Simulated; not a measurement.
# SrH2O2 (model structure): convergence and level of theory in optics, part 2 of 2

Settings are changed, step by step, from a base run on SrH2O2 (model structure). The structure is a model built here, which may or may not match a known phase.

DFT, PBE, plane-wave PAW, default files, scalar-relativistic, independent-particle optical response without local fields.

So far. Step 4 (Functional LDA): The static polarisability goes from 0.650 to 0.685 Å, the least direct gap goes from 3.57 to 3.53 eV, the onset goes from 3.57 to 3.53 eV and the strongest peak goes from 7.98 to 7.70 eV, at about the same cost. Step 6 (Uniaxial strain, x +6.0 %): The static polarisability goes from 0.650 to 0.643 Å, the least direct gap goes from 3.57 to 3.45 eV, the onset goes from 3.57 to 3.52 eV and the strongest peak goes from 7.98 to 7.51 eV, at 1.7 times the base run's time.

## (7) Sum at the mesh points, 10×10×1 (continued)

The absorbance of the free sheet has structure finer than the step of the table below, so its rows give means over 0.25 eV, whole bins alone (the curve runs from 0 to 10 eV). Peaks (eV: height): base run 6.900: 3.34, 7.350: 3.74, 8.000: 5.98, 8.350: 5.04, 9.200: 5.55; sum at the mesh points, 10×10×1 7.400: 4.63, 7.950: 6.51, 8.250: 6.54, 8.650: 4.73, 9.250: 6.48, 9.500: 6.21, 9.750: 6.41.

The runs together. The absorbance of the free sheet by photon energy; means over each step:

```tsv
photon energy (eV)	base run (%)	sum at the mesh points, 10×10×1 (%)
3.25	0	0
3.50	0.284	0.286
3.75	1.09	1.27
4.00	0.936	0.713
4.25	0.802	0.938
4.50	0.698	0.421
4.75	0.701	0.852
5.00	0.907	0.858
5.25	0.911	0.963
5.50	0.902	0.825
5.75	0.880	0.916
6.00	1.03	0.997
6.25	1.18	1.18
6.50	1.40	1.50
6.75	2.57	2.40
7.00	2.87	3.18
7.25	3.05	2.79
7.50	3.14	3.12
7.75	5.18	5.23
8.00	5.32	5.19
8.25	4.65	5.09
8.50	3.81	3.36
8.75	3.29	3.49
9.00	4.56	4.25
9.25	4.71	4.92
9.50	4.17	3.89
9.75	3.74	4.17
```

The static polarisability stays at 0.650 Å and the least direct gap stays at 3.57 eV, in 48 % of the base run's time.

## (8) Functional PBEsol

The cell stays as it is, so only the potential changes with the functional.

This step: DFT, PBEsol, plane-wave PAW, default files, scalar-relativistic, independent-particle optical response without local fields.

File input.yaml:

```yaml
crystal:
  lattice:
    - [4.1622521887, 0.0, 0.0]
    - [2.0811260943, 3.6046161323, 0.0]
    - [0.0, 0.0, 29.8376177666]
  atoms:
    - { symbol: Sr, position: [0.6666666667, 0.6666666667, 0.3409292554] }
    - { symbol: O, position: [0.0, 0.0, 0.3001909924] }
    - { symbol: O, position: [0.3333333333, 0.3333333333, 0.3637442862] }
    - { symbol: H, position: [0.0, 0.0, 0.267702543] }
    - { symbol: H, position: [0.3333333333, 0.3333333333, 0.3309246691] }
  periodic: [true, true, false]
kpoints:
  mp_grid: { grid: [7, 7, 1] }
scf:
  occupations: { method: fixed }
hamiltonian:
  xc: pbesol
  pseudopotentials: { kind: paw }
output:
  optics:
    e_range: [0, 10]
    de: 0.05
    sigma: 0.05
    nscf_kmesh: { grid: [12, 12, 1] }
    bands: { spectra_wanted_up_to: 10 }
```

On the command line:

```console
> dft run input.yaml --threads 4 --pin off --max-ram 8192MiB --backend cpu --events-out ev --progress --plain --runs-dir out
```

Numbers of over 12 decimals in the logs are rounded to 6 here.

The program printed:

```text
[...]
Crystal: 5 atoms, lattice volume = 447.663 Å³
Basis set: ecut = 420 eV, 8637 PW (Γ)
Bands: 17, of which v1, the nominal top of the filled ones, is band 12 counted from 1 (11 counted from 0)
[...]
k-points: 8 of 49 (time reversal used)
[...]
SCF 1 converged in 11 iterations: F = -4648.572926 eV  dr2 = 4.39e-12
[...]
SCF converged after 11 iterations
Free energy (F): -4648.572926 eV
[...]
Fermi energy:    -5.419506 eV
[...]
(head of the table of spectra)
# eps_inf(xx yy zz) = 1.279403 1.279403 1.227844
# eps_inf_bands = all
# eps_inf_summed_bands(xx yy zz) = 1.239025 1.239025 1.181983
# eps_inf_completed(xx yy zz) = 1.279403 1.279403 1.227844
# k_sum = mesh_cells
# eps2_relative_error = 0.0007
# eps_inf_relative_error = 0.0073
# f_sum_n_eff(xx yy zz) = 10.877353 10.877353 11.600870 of n_electrons = 24.000000
# f_sum_n_eff_momentum_only(xx yy zz) = 12.373631 12.373631 13.084876
# n_bands = 43
# n_bands_set_by = photon_energy
# valid_up_to_ev = 12.885012
# evaluated_top_ev = 48.900000
# all_electron_strengths = true
# band_completion = completed
# lanczos_steps = 11
# wanted_up_to_ev = 10.000000
# change_inside_cells = 0.0009 (estimated)
```

Elapsed: 19 s, on 4 threads of Intel Xeon Platinum 8488C (Sapphire Rapids), shared host; peak memory 1.3 GiB; 70 s of CPU time.

This step gave:

```
static polarisability along x                         : 0.6634 Å
onset (0.5 % absorbance, or the direct gap if higher) : 3.616 eV
strongest absorbance peak                             : 7.876 eV
peak absorbance                                       : 5.913 %
least direct gap on the mesh                          : 3.616 eV
spectra valid up to                                   : 12.89 eV
program's estimate of the k-sum error in Im epsilon   : 0.07 %
electrons in the f-sum                                : 10.88
```

The absorbance of the free sheet has structure finer than the step of the table below, so its rows give means over 0.25 eV, whole bins alone (the curve runs from 0 to 10 eV). Peaks (eV: height): base run 6.900: 3.34, 7.350: 3.74, 8.000: 5.98, 8.350: 5.04, 9.200: 5.55; functional PBEsol 6.750: 3.50, 7.900: 5.87, 8.300: 5.01, 9.050: 5.56, 9.800: 4.17.

The runs together. Absorbance of the free sheet against photon energy; means over each step:

```tsv
photon energy (eV)	base run (%)	functional PBEsol (%)
3.25	0	0
3.50	0.284	0.121
3.75	1.09	1.10
4.00	0.936	1.01
4.25	0.802	0.869
4.50	0.698	0.756
4.75	0.701	0.678
5.00	0.907	0.918
5.25	0.911	0.996
5.50	0.902	1.01
5.75	0.880	0.993
6.00	1.03	1.12
6.25	1.18	1.20
6.50	1.40	1.49
6.75	2.57	2.91
7.00	2.87	2.83
7.25	3.05	3.03
7.50	3.14	3.53
7.75	5.18	5.53
8.00	5.32	5.26
8.25	4.65	4.64
8.50	3.81	4.07
8.75	3.29	3.42
9.00	4.56	4.90
9.25	4.71	4.66
9.50	4.17	4.29
9.75	3.74	3.70
```

The static polarisability goes from 0.650 to 0.663 Å, the least direct gap goes from 3.57 to 3.62 eV, the onset goes from 3.57 to 3.62 eV and the strongest peak goes from 7.98 to 7.88 eV, at about the same cost.

## (9) The ladder

Missteps, static runs and runs along another axis are left out of this table.

Times are for 4 threads of Intel Xeon Platinum 8488C (Sapphire Rapids), shared host. The series side by side:

```tsv
no.	run	static polarisability along x (Å)	least direct gap on the mesh (eV)	time	memory (GiB)
1	spectrum	0.6505	3.569	19 s	1.2
2	functional LDA	0.6850	3.534	19 s	1.1
3	uniaxial strain, x +6.0 %	0.6428	3.452	32 s	1.4
4	sum at the mesh points, 10×10×1 (k not converged)	0.6502	3.569	9 s	0.76
5	functional PBEsol	0.6634	3.616	19 s	1.3
```

## (10) Summary of results

| Quantity | Value |
| --- | --- |
| static polarisability along x | 0.650 Å |
| onset (0.5 % absorbance, or the direct gap if higher) | 3.57 eV |
| strongest absorbance peak | 7.98 eV |
| peak absorbance | 6.06 % |

In words: The static polarisability, missteps apart, moves most in “functional LDA” (+5 %), “functional PBEsol” (+2 %) and “uniaxial strain, x +6.0 %” (-1 %). It changes by under 1 % in “sum at the mesh points, 10×10×1”. In the base run the highest peak of the absorbance is 6.1 % of normally incident light, at 7.98 eV (E ∥ x, up to 10 eV). Across the runs of step 9 the static polarisability along x runs from 0.643 Å (uniaxial strain, x +6.0 %) to 0.685 Å (functional LDA), while the wall time spans a factor of 3.6. Excitons and phonon-assisted transitions are missing, and so are local fields; PBE gaps are as a rule too small, which pulls the onset down and the polarisability up. In the base run ε includes the program's bounded estimate of what the bands above those summed add. In the base run the cell is 29.8 Å high, and the in-plane polarisability is (ε − 1) times that height over 4π; a run in another cell uses its own height.

[Logs are printed without paths, hosts, clocks, repeated set-up lines and the standing remarks that a program may print on its own settings, such as how far it seeks lower states.]

[Hosts, paths, dates, database ids (printed as entryN), source tags and the programs' standing remarks are cut or masked in the printed files.]
